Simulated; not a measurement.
# From LDA to G0W0: CaZrS3 (Pnma)

Wanted: the gap of CaZrS3 (Pnma) with a many-body correction, and the time that it takes.

Main program and level: unnamed code; LDA, then G0W0 on it, plane waves, PAW.

### Step 1. Set-up

Symmetry: Pnma, No. 62, orthorhombic system. The conventional cell has a = 7.082 Å, b = 9.662 Å, c = 6.588 Å, α = 90.00°, β = 90.00°, γ = 90.00°. Nearest to Ca lie 8 S at 2.83 to 3.42 Å. Zr has 6 S at 2.56 to 2.58 Å nearest. Nearest to S lie 2 Zr at 2.56 to 2.58 Å and 3 Ca at 2.87 to 3.42 Å. Nearest to S lie 2 Zr at 2.56 Å and 2 Ca at 2.83 to 2.84 Å. Farther neighbours and most contacts between anions are not listed.

The cell and positions are those that the Materials Project relaxed with its own functionals (PBE, PBE+U or r2SCAN), kept fixed. The default PAW set here is soft_2. Its files were made with PBE.

### Step 2. Bands along the symmetry lines

Levels along a band path and on the mesh show where this functional puts the band edges.

This step: DFT, LDA, plane waves, PAW.

Contents of input.yaml:

```yaml
crystal:
  lattice:
    - [7.082334, 0.0, 0.0]
    - [0.0, 9.662054, 0.0]
    - [0.0, 0.0, 6.5877]
  atoms:
    - { symbol: Ca, position: [0.09278, 0.25, 0.033387] }
    - { symbol: Ca, position: [0.40722, 0.75, 0.533387] }
    - { symbol: Ca, position: [0.59278, 0.25, 0.466613] }
    - { symbol: Ca, position: [0.90722, 0.75, 0.966613] }
    - { symbol: Zr, position: [0.0, 0.0, 0.5] }
    - { symbol: Zr, position: [0.5, 0.0, 0.0] }
    - { symbol: Zr, position: [0.5, 0.5, 0.0] }
    - { symbol: Zr, position: [0.0, 0.5, 0.5] }
    - { symbol: S, position: [0.190566, 0.56411, 0.816615] }
    - { symbol: S, position: [0.309434, 0.43589, 0.316615] }
    - { symbol: S, position: [0.690566, 0.93589, 0.683385] }
    - { symbol: S, position: [0.809434, 0.06411, 0.183385] }
    - { symbol: S, position: [0.809434, 0.43589, 0.183385] }
    - { symbol: S, position: [0.690566, 0.56411, 0.683385] }
    - { symbol: S, position: [0.309434, 0.06411, 0.316615] }
    - { symbol: S, position: [0.190566, 0.93589, 0.816615] }
    - { symbol: S, position: [0.965508, 0.25, 0.625417] }
    - { symbol: S, position: [0.534492, 0.75, 0.125417] }
    - { symbol: S, position: [0.465508, 0.25, 0.874583] }
    - { symbol: S, position: [0.034492, 0.75, 0.374583] }
kpoints:
  mp_grid: { grid: [4, 4, 4] }
  band_path:
    path:
      - [[0.0, 0.0, 0.0], [0.5, 0.0, 0.0], [0.5, 0.5, 0.0], [0.0, 0.5, 0.0], [0.0, 0.0, 0.0], [0.0, 0.0, 0.5], [0.5, 0.0, 0.5], [0.5, 0.5, 0.5], [0.0, 0.5, 0.5], [0.0, 0.0, 0.5]]
      - [[0.5, 0.0, 0.0], [0.5, 0.0, 0.5]]
      - [[0.0, 0.5, 0.0], [0.0, 0.5, 0.5]]
      - [[0.5, 0.5, 0.0], [0.5, 0.5, 0.5]]
    npoints: 10
hamiltonian:
  xc: lda
scf:
  occupations: { method: fermi_dirac, width: 0.02 }
  n_extra_bands: 10
output:
  eigenvalues: true
```

Command:

```bash
dft run input.yaml --threads 24 --pin off --max-ram 82944MiB --backend cuda --events-out ev --progress --plain --runs-dir out --devices 1 --max-vram 78GiB
```

Numbers of over 12 decimals in the logs are rounded to 6 here.

The program printed:

```text
scf.n_extra_bands = 10 over 80 filled bands (N_el = 160.0): the run solves 90 bands
GPUs: using 1 of 1 available (devices: 1).
Engine: dft, aarch64-unknown-linux-gnu
Pseudopotentials: kind: paw
Pseudopotential: Ca, paw, valence charge 10, recommended cutoff 420 eV (normal), Ca.paw
Pseudopotential: Zr, paw, valence charge 12, recommended cutoff 420 eV (normal), Zr.paw
Pseudopotential: S, paw, valence charge 6, recommended cutoff 420 eV (normal), S.paw
Functional definition: SPW92
  exchange = slater_x
  correlation = pw_c
device memory: the entry about to start is reckoned to put 9.8 GiB on a device that reports 180.5 GiB free (of which the cap on the GPU budget leaves the run 78.0 GiB)
GPU FFT provider: cuFFT
GPU libraries: cuBLAS 13.8.1, cuFFT 12.4.0, cuSOLVER 12.3.2
GPU matrix products: emulated (plane waves: as basis.precision tells), large ones in fixed point in workspaces of 1.00 GiB
Crystal: 20 atoms, lattice volume = 450.796 Å³
Basis set: ecut = 420 eV, 8793 PW (Γ)
Bands: 90, of which v1, the nominal top of the filled ones, is band 80 counted from 1 (79 counted from 0)
Symmetry: 8 space group operations
Space group: Pnma (ITA 62), of the structure as read, at distance tolerance 7.7e-5 Å
k-points: 27 of 64
Non-local potential: Ca, projectors of the file, l = 0: 3, l = 1: 2, l = 2: 2
Non-local potential: Zr, projectors of the file, l = 0: 3, l = 1: 2, l = 2: 2, l = 3: 2
Non-local potential: S, projectors of the file, l = 0: 2, l = 1: 2, l = 2: 2
PAW form: soft (Blöchl's): semilocal exchange-correlation on the pseudo side does not see the compensation charge
PAW frozen core: Ca, regenerated for the run's functional, and the local potential with it (the file was generated under x = pbe(κ = 0.804, μ = 0.219515), c = pbe(β = 0.066725))
PAW frozen core: Zr, regenerated for the run's functional, and the local potential with it (the file was generated under x = pbe(κ = 0.804, μ = 0.219515), c = pbe(β = 0.066725))
PAW frozen core: S, regenerated for the run's functional, and the local potential with it (the file was generated under x = pbe(κ = 0.804, μ = 0.219515), c = pbe(β = 0.066725))
PAW one-centre angular grid: Ca, 110 points (default); XC on 64 Gauss nodes
PAW one-centre angular grid: Zr, 590 points (default); XC on 64 Gauss nodes
PAW one-centre angular grid: S, 110 points (default); XC on 64 Gauss nodes
Initial density: superposition of atomic densities (neutral atoms: chi_scale 0, normalization atom), corrected by the library's trained network
Initial wavefunctions: pseudopotential atomic-orbital guess
GPU buffer pool allocated for 155520 grid points (all kernels)
GPU transforms: local potential and band sums: pruned to the plane-wave sphere, on 48×72×45
Functional: x = slater, c = lda
SCF iter   1: F=—  HF=-33871.072114 eV  |F-HF|=—  |Δ(HF+E_count)|=         —  Δρ=7.31e-3  dr2=3.72e-1  ethr=1.77e-3  ⟨swp⟩=9.3  Hψ=11632  notcnv=0
preconditioner: auto → Resta (q_TF=auto, 2.296 Å⁻¹)  ε∞=8.1  [insulator: Δε(μ)=0.983 eV  Ē_g=6.442 eV  σ=0.020 eV  W_gap=1.00  n_scr=94 (ndim 8)  ℏωp=17.1 eV  f_vac=0.000  D(μ)=0.00/eV (n_scr^D=0)  ε∞_Penn≈8.1]
SCF iter   2: F=—  HF=-33870.998865 eV  |F-HF|=—  |Δ(HF+E_count)|=   7.32e-2  Δρ=3.14e-3  dr2=3.18e-2  ethr=2.33e-4  ⟨swp⟩=2.6  Hψ=4097  notcnv=0  defer=54
SCF iter   3: F=—  HF=-33870.992635 eV  |F-HF|=—  |Δ(HF+E_count)|=   6.23e-3  Δρ=1.41e-3  dr2=7.38e-3  ethr=1.99e-5  ⟨swp⟩=1.1  Hψ=2379  notcnv=0  defer=54
SCF iter   4: F=—  HF=-33870.991218 eV  |F-HF|=—  |Δ(HF+E_count)|=   1.42e-3  Δρ=1.51e-4  dr2=8.56e-5  ethr=4.61e-6  ⟨swp⟩=2.4  Hψ=3619  notcnv=0  defer=54
SCF iter   5: F=—  HF=-33870.991554 eV  |F-HF|=—  |Δ(HF+E_count)|=   3.36e-4  Δρ=3.42e-5  dr2=8.34e-6  ethr=5.35e-8  ⟨swp⟩=2.3  Hψ=4256  notcnv=0  defer=54
SCF iter   6: F=—  HF=-33870.991554 eV  |F-HF|=—  |Δ(HF+E_count)|=   5.86e-7  Δρ=9.06e-6  dr2=5.28e-7  ethr=5.21e-9  ⟨swp⟩=2.0  Hψ=3337  notcnv=0  defer=54
SCF iter   7: F=-33870.991554 eV  HF=-33870.991554 eV  |F-HF|=3.45e-8  |Δ(HF+E_count)|=   5.14e-9  Δρ=3.02e-6  dr2=6.86e-8  ethr=6.25e-11  ⟨swp⟩=8.9  Hψ=7611  notcnv=0
SCF 1 converged in 7 iterations: F = -33870.991554 eV  dr2 = 6.86e-8
  greatest PAW one-centre occupation: 0.997 electrons in one spin orbital (limit 2), on the Zr atom at site 7 (counted from 0), in its partial waves of l = 0
device memory: the entry about to start is reckoned to put 39.4 GiB on a device that reports 181.7 GiB free (of which the cap on the GPU budget leaves the run 78.0 GiB)
NSCF: frozen V_eff on 124 k-points, pencils in batches of 32, up to order 396
SCF converged after 7 iterations
Free energy (F): -33870.991554 eV
Harris-Foulkes:  -33870.991554 eV  (|F-HF|=3.45e-8)
Internal energy: -33870.991554 eV  (E = F + TS)
E sigma→0 (E₀):  -33870.991554 eV
Fermi energy:    7.291963 eV
--- Per-component energies (eV) ---
  E_band       = -1197.057708
  E_kinetic    = 3723.456305
  E_local      = -7734.966120  (includes V_loc(G=0)·N_el)
  E_nonlocal   = 945.449741
  E_hartree    = 2514.534242
  E_xc         = -2342.418437
  E_vxc        = -2501.032441  (∫ρ·V_xc dr)
  E_paw        = -21483.564268  (= ΣΔE_a)
  E_vpaw       = -659.038160  (= ΣTr[D̂ρ^β])
  E_aug_tail   = 0.000088  (compensation charges beyond the density's cutoff)
  E_ewald      = -9497.935742
  E_core_change = 4.452637  (= ΣΔE_core)
  E_smearing   = -0.000000  (= −TS)
  E_closure    = -0.000000  (closes the sum)
  Σ components = -33870.991554   (vs F -33870.991554, Δ=0.00e0)
--- Band table (eV; the first three rows and the last of 27) ---
  k-point 0: bands = [... 76 lower, 6.3417, 6.5788, 6.6123, 6.7332, 7.8594, 7.9065, 7.9260, 8.1297, ... 6 higher]
  k-point 1: bands = [... 76 lower, 6.0137, 6.0359, 6.2916, 6.4465, 8.1814, 8.2062, 8.2986, 8.3868, ... 6 higher]
  k-point 2: bands = [... 76 lower, 6.0699, 6.0699, 6.1036, 6.1036, 8.5947, 8.5947, 8.7685, 8.7685, ... 6 higher]
  k-point 26: bands = [... 76 lower, 6.1012, 6.1012, 6.1012, 6.1012, 8.4711, 8.4711, 8.4711, 8.4711, ... 6 higher]
```

Wall time 3 s (1 × NVIDIA GB200 (shared by 2 runs) with 24 threads of Arm Neoverse V2, shared host); peak memory 1.2 GiB.

In the SCF lines HF is the Harris–Foulkes energy and dr2 the Hartree energy of the density residual, in eV; the loop may stop once dr2 is under the threshold and the program's other checks hold. Hψ counts applications of the Hamiltonian.

Numbers from this step:

```
filled bands         : 80
gap                  : 1.126 eV
valence top at       : Γ
conduction bottom at : Γ
least direct gap     : 1.126 eV
```

Over mesh and path the gap is 1.126 eV, direct, at k = Γ.

Electronic bands along the path, in eV, zero at the top of the highest nominally filled band:

| point | band 77 | band 78 | band 79 | band 80 | band 81 | band 82 | band 83 | band 84 |
| --- | --- | --- | --- | --- | --- | --- | --- | --- |
| Γ | -0.39 | -0.15 | -0.12 | 0.00 | 1.13 | 1.17 | 1.19 | 1.40 |
| halfway | -0.62 | -0.60 | -0.40 | -0.17 | 1.48 | 1.51 | 1.68 | 1.76 |
| X | -0.64 | -0.64 | -0.53 | -0.53 | 2.01 | 2.01 | 2.05 | 2.05 |
| halfway | -0.58 | -0.58 | -0.56 | -0.56 | 1.97 | 1.97 | 2.13 | 2.13 |
| S | -0.48 | -0.48 | -0.48 | -0.48 | 2.12 | 2.12 | 2.12 | 2.12 |
| halfway | -0.57 | -0.57 | -0.39 | -0.39 | 1.71 | 1.71 | 2.00 | 2.00 |
| Y | -0.41 | -0.41 | -0.41 | -0.41 | 1.24 | 1.24 | 1.79 | 1.79 |
| halfway | -0.41 | -0.41 | -0.26 | -0.26 | 1.20 | 1.21 | 1.41 | 1.59 |
| Γ | -0.39 | -0.15 | -0.12 | 0.00 | 1.13 | 1.17 | 1.19 | 1.40 |
| halfway | -0.72 | -0.70 | -0.44 | -0.29 | 1.45 | 1.47 | 1.57 | 1.65 |
| Z | -0.66 | -0.66 | -0.63 | -0.63 | 1.86 | 1.86 | 2.04 | 2.04 |
| halfway | -0.66 | -0.66 | -0.51 | -0.51 | 1.53 | 1.53 | 1.82 | 1.82 |
| U | -0.55 | -0.55 | -0.25 | -0.25 | 1.17 | 1.17 | 1.74 | 1.74 |
| halfway | -0.71 | -0.71 | -0.51 | -0.51 | 1.39 | 1.39 | 1.83 | 1.83 |
| R | -0.63 | -0.63 | -0.63 | -0.63 | 1.74 | 1.74 | 1.74 | 1.74 |
| halfway | -0.55 | -0.55 | -0.47 | -0.47 | 1.80 | 1.80 | 1.91 | 1.91 |
| T | -0.49 | -0.49 | -0.42 | -0.42 | 1.99 | 1.99 | 2.06 | 2.06 |
| halfway | -0.64 | -0.64 | -0.48 | -0.48 | 1.91 | 1.91 | 2.05 | 2.05 |
| Z | -0.66 | -0.66 | -0.63 | -0.63 | 1.86 | 1.86 | 2.04 | 2.04 |
| jump to X | -0.64 | -0.64 | -0.53 | -0.53 | 2.01 | 2.01 | 2.05 | 2.05 |
| halfway | -0.63 | -0.63 | -0.47 | -0.47 | 1.47 | 1.47 | 1.93 | 1.93 |
| U | -0.55 | -0.55 | -0.25 | -0.25 | 1.17 | 1.17 | 1.74 | 1.74 |
| jump to Y | -0.41 | -0.41 | -0.41 | -0.41 | 1.24 | 1.24 | 1.79 | 1.79 |
| halfway | -0.51 | -0.51 | -0.40 | -0.40 | 1.50 | 1.50 | 1.92 | 1.92 |
| T | -0.49 | -0.49 | -0.42 | -0.42 | 1.99 | 1.99 | 2.06 | 2.06 |
| jump to S | -0.48 | -0.48 | -0.48 | -0.48 | 2.12 | 2.12 | 2.12 | 2.12 |

### Step 3. G0W0 on the 2×2×2 mesh

G0W0 replaces the xc potential by a self-energy built once from the orbitals of the start. Levels are corrected in the window of bands that the input names, at points of the mesh.

This step: G0W0 on LDA, plane waves, PAW.

input.yaml, the sections that differ from step 2:

```yaml
kpoints:
  mp_grid: { grid: [2, 2, 2] }
scf:
  occupations: { method: fixed }
gw:
  n_empty_bands: 873
  ecut_chi: 90.0
  qp_bands: [v4, c4]
  qp_kpoints: band_edges
  screening: { model: contour_deformation }
# crystal, hamiltonian: as in step 2
# output: removed
```

The program printed:

```text
GPUs: using 1 of 1 available (devices: 1).
[...]
Crystal: 20 atoms, lattice volume = 450.796 Å³
Basis set: ecut = 420 eV, 8793 PW (Γ)
Bands: 100, of which v1, the nominal top of the filled ones, is band 80 counted from 1 (79 counted from 0)
Symmetry: 8 space group operations
[...]
k-points: 8
[...]
SCF iter   1: F=—  HF=-33870.812834 eV  |F-HF|=—  |Δ(HF+E_count)|=         —  Δρ=6.45e-3  dr2=2.43e-1  ethr=1.77e-3  ⟨swp⟩=5.4  Hψ=2887  notcnv=0  defer=120
[...]
SCF iter   7: F=-33870.757890 eV  HF=-33870.757890 eV  |F-HF|=4.45e-9  |Δ(HF+E_count)|=   3.35e-8  Δρ=1.55e-6  dr2=1.86e-8  ethr=6.25e-11  ⟨swp⟩=14.1  Hψ=3610  notcnv=0
SCF 1 converged in 7 iterations: F = -33870.757890 eV  dr2 = 1.86e-8
[...]
NSCF: frozen V_eff on 8 k-points
the band table was solved once the SCF had ended and its energy, with any forces and stress, was formed, with the checks that follow a solve (3093 applications of the Hamiltonian). They found nothing against the state; the energy, forces and stress were not computed again (output.eigenvalues in the input reference)
[...]
SCF converged after 7 iterations
[...]
0    84      8.1035    -9.9164    -4.9343   -15.5950  0.7289     8.8694     8.8478  root
     1    77      6.0792   -17.3548     2.0676   -15.0953  0.7177     5.8862     5.8874  root
     1    78      6.0792   -17.3548     2.0676   -15.0953  0.7177     5.8862     5.8874  root
     1    79      6.1146   -17.4342     2.2944   -14.8904  0.7134     5.8631     5.8652  root
     1    80      6.1146   -17.4342     2.2944   -14.8904  0.7134     5.8631     5.8652  root
     1    81      8.5750    -9.3760    -4.9844   -15.0924  0.7274     9.3297     9.3070  root
     1    82      8.5750    -9.3760    -4.9844   -15.0924  0.7274     9.3297     9.3070  root
     1    83      8.7531   -10.4545    -4.6397   -15.7652  0.7216     9.4422     9.4240  root
     1    84      8.7531   -10.4545    -4.6397   -15.7652  0.7216     9.4422     9.4240  root
     2    77      6.3382   -17.9403     2.1401   -15.5934  0.7224     6.1301     6.1314  root *
     2    78      6.3382   -17.9403     2.1401   -15.5934  0.7224     6.1301     6.1314  root *
     2    79      6.3399   -17.6830     2.0596   -15.4168  0.7227     6.1320     6.1333  root *
     2    80      6.3399   -17.6830     2.0596   -15.4168  0.7227     6.1320     6.1333  root *
     2    81      7.9433    -9.7046    -4.9288   -15.3760  0.7309     8.7075     8.6860  root *
     2    82      7.9433    -9.7046    -4.9288   -15.3760  0.7309     8.7075     8.6860  root *
     2    83      8.5042   -10.2949    -4.6699   -15.6748  0.7261     9.2343     9.2142  root *
     2    84      8.5042   -10.2949    -4.6699   -15.6748  0.7261     9.2343     9.2142  root *
     3    77      6.2471   -17.7064     2.3026   -15.1745  0.7156     6.0162     6.0179  root
     3    78      6.2471   -17.7064     2.3026   -15.1745  0.7156     6.0162     6.0179  root
     3    79      6.3273   -17.3651     2.1775   -14.9769  0.7166     6.1154     6.1168  root
     3    80      6.3273   -17.3651     2.1775   -14.9769  0.7166     6.1154     6.1168  root
     3    81      8.7072    -9.5512    -5.0542   -15.3441  0.7231     9.4703     9.4460  root
     3    82      8.7072    -9.5512    -5.0542   -15.3441  0.7231     9.4703     9.4460  root
     3    83      8.7749    -9.6359    -5.0457   -15.4055  0.7222     9.5223     9.4988  root
     3    84      8.7749    -9.6359    -5.0457   -15.4055  0.7222     9.5223     9.4988  root
     4    77      6.1070   -17.5457     2.3301   -14.9765  0.7143     5.8661     5.8680  root
     4    78      6.1070   -17.5457     2.3301   -14.9765  0.7143     5.8661     5.8680  root
     4    79      6.2138   -17.5210     1.9826   -15.3705  0.7223     6.0451     6.0459  root
     4    80      6.2138   -17.5210     1.9826   -15.3705  0.7223     6.0451     6.0459  root
     4    81      8.7250   -10.5590    -4.6372   -15.8839  0.7215     9.4319     9.4126  root
     4    82      8.7250   -10.5590    -4.6372   -15.8839  0.7215     9.4319     9.4126  root
     4    83      8.7601   -10.4781    -4.8849   -16.0690  0.7169     9.4878     9.4661  root
     4    84      8.7601   -10.4781    -4.8849   -16.0690  0.7169     9.4878     9.4661  root
     5    77      6.1912   -17.6485     2.2078   -15.2182  0.7188     5.9671     5.9687  root
     5    78      6.1912   -17.6485     2.2078   -15.2182  0.7188     5.9671     5.9687  root
     5    79      6.4941   -17.8239     2.0982   -15.5096  0.7243     6.2766     6.2779  root
     5    80      6.4941   -17.8239     2.0982   -15.5096  0.7243     6.2766     6.2779  root
     5    81      7.8770    -9.9563    -4.6983   -15.3878  0.7345     8.6295     8.6103  root
     5    82      7.8770    -9.9563    -4.6983   -15.3878  0.7345     8.6295     8.6103  root
     5    83      8.4479   -10.4976    -4.6870   -15.9402  0.7291     9.2263     9.2035  root
     5    84      8.4479   -10.4976    -4.6870   -15.9402  0.7291     9.2263     9.2035  root
     6    77      6.2606   -17.4250     2.2061   -15.0029  0.7159     6.0431     6.0446  root
     6    78      6.2606   -17.4250     2.2061   -15.0029  0.7159     6.0431     6.0446  root
     6    79      6.2606   -17.4250     2.2061   -15.0029  0.7159     6.0431     6.0446  root
     6    80      6.2606   -17.4250     2.2061   -15.0029  0.7159     6.0431     6.0446  root
     6    81      8.8377    -9.7674    -5.0065   -15.4981  0.7228     9.5847     9.5619  root
     6    82      8.8377    -9.7674    -5.0065   -15.4981  0.7228     9.5847     9.5619  root
     6    83      8.8377    -9.7674    -5.0065   -15.4981  0.7228     9.5847     9.5619  root
     6    84      8.8377    -9.7674    -5.0065   -15.4981  0.7228     9.5847     9.5619  root
     7    77      6.1090   -17.3441     2.2440   -14.8881  0.7124     5.8955     5.8970  root
     7    78      6.1090   -17.3441     2.2440   -14.8881  0.7124     5.8955     5.8970  root
     7    79      6.1090   -17.3441     2.2440   -14.8881  0.7124     5.8955     5.8970  root
     7    80      6.1090   -17.3441     2.2440   -14.8881  0.7124     5.8955     5.8970  root
     7    81      8.4521   -10.1849    -4.6401   -15.5142  0.7270     9.1598     9.1414  root
     7    82      8.4521   -10.1849    -4.6401   -15.5142  0.7270     9.1598     9.1414  root
     7    83      8.4521   -10.1849    -4.6401   -15.5142  0.7270     9.1598     9.1414  root
     7    84      8.4521   -10.1849    -4.6401   -15.5142  0.7270     9.1598     9.1414  root
```

Run time: 16 s. Hardware: 1 × NVIDIA GB200 (shared by 2 runs) with 24 threads; peak memory 3.6 GiB; 49 s of CPU time.

Numbers from this step:

- bands summed: 953
- RPA ε∞ on this mesh (eigenvalues): 11.56, 11.94, 14.63
- plane waves in the screening matrix: 879
- q-points in the mesh: 8
- G0W0 gap over the corrected points: 2.002 eV
- k of the valence top: 0, 0, 0
- k of the conduction bottom: 0, 0, 0
- starting gap on the mesh: 1.092 eV
- Z at the valence top: 0.7277
- Z at the conduction bottom: 0.7341
- least direct G0W0 gap over the corrected points: 2.002 eV

Over all 8 irreducible mesh points the G0W0 gap is 2.002 eV, direct, at k = Γ. The LDA gap of this run on the mesh is 1.092 eV. The two states that bound the G0W0 gap lie that far apart at the start, so the correction of the gap is 2.002 − 1.092 = +0.910 eV. The start of this run differs from the step before in mesh (4×4×4 and 2×2×2). The program's warnings for this run: eigensolver not converged.

Labels follow the order of the start: v1 is the top filled band, c1 the lowest empty one; levels that stay degenerate share a row, the window can cut a multiplet, doubted levels are not marked in this list, bands outside the window were not corrected, and the list may be a part of the corrected levels. Levels before and after the correction, in eV, zero at the valence-band top of each column:

|  | conduction bottom | valence top |
| --- | --- | --- |
| Kohn-Sham | 1.09 | 0.00 |
| G0W0 | 2.00 | 0.00 |

|  | level | occupation | energy (eV) |
| --- | --- | --- | --- |
| Kohn-Sham | Γ v4 | 2 | -0.385 |
| Kohn-Sham | Γ v3 | 2 | -0.155 |
| Kohn-Sham | Γ v2 | 2 | -0.120 |
| Kohn-Sham | Γ v1 | 2 | 0.000 |
| Kohn-Sham | Γ c1 | 0 | 1.092 |
| Kohn-Sham | Γ c2 | 0 | 1.137 |
| Kohn-Sham | Γ c3 | 0 | 1.157 |
| Kohn-Sham | Γ c4 | 0 | 1.361 |
| G0W0 | Γ v4 | 2 | -0.422 |
| G0W0 | Γ v3 | 2 | -0.181 |
| G0W0 | Γ v2 | 2 | -0.140 |
| G0W0 | Γ v1 | 2 | 0.000 |
| G0W0 | Γ c1 | 0 | 2.002 |
| G0W0 | Γ c2 | 0 | 2.079 |
| G0W0 | Γ c3 | 0 | 2.103 |
| G0W0 | Γ c4 | 0 | 2.303 |

The parts of the quasiparticle energy for the two states that bound the G0W0 gap, in eV on the run's own scale (QP = start + Σx + Σc − Vxc, with Σc at the quasiparticle energy):

| edge | k | band | start | Σx | Σc | Vxc | Z | QP |
| --- | --- | --- | --- | --- | --- | --- | --- | --- |
| valence top | Γ | 80 | 6.743 | −17.959 | 1.989 | −15.771 | 0.728 | 6.545 |
| conduction bottom | Γ | 81 | 7.835 | −9.964 | −4.658 | −15.334 | 0.734 | 8.547 |

(Continued in part 2 of 2.)

[Paths, hosts, dates, memory and timing lines, banners, echoed tables and standing remarks are left out of the program output.]

[Logs are printed without paths, hosts, clocks, repeated set-up lines and the standing remarks that a program may print on its own settings, such as how far it seeks lower states.]

[Runs of the session that timed out or met a known fault of the program may be left out.]

[Cells called generated may have been cut or substituted from an entry of the Crystallography Open Database or the Materials Project.]

[Hosts, paths, dates, database ids (printed as entryN), source tags and the programs' standing remarks are cut or masked in the printed files.]

[Where an RPA ε∞ is given, it is that of the G0W0 mesh and is not shown converged in it. Names of k-points follow the symmetry that the program found, which can be lower than the space group named. Band edges on a path are those of the sampled points; other points can move an edge, and change direct to indirect where valleys lie close.]

[Hybrid gaps are those of their k-mesh and are not shown converged in it.]
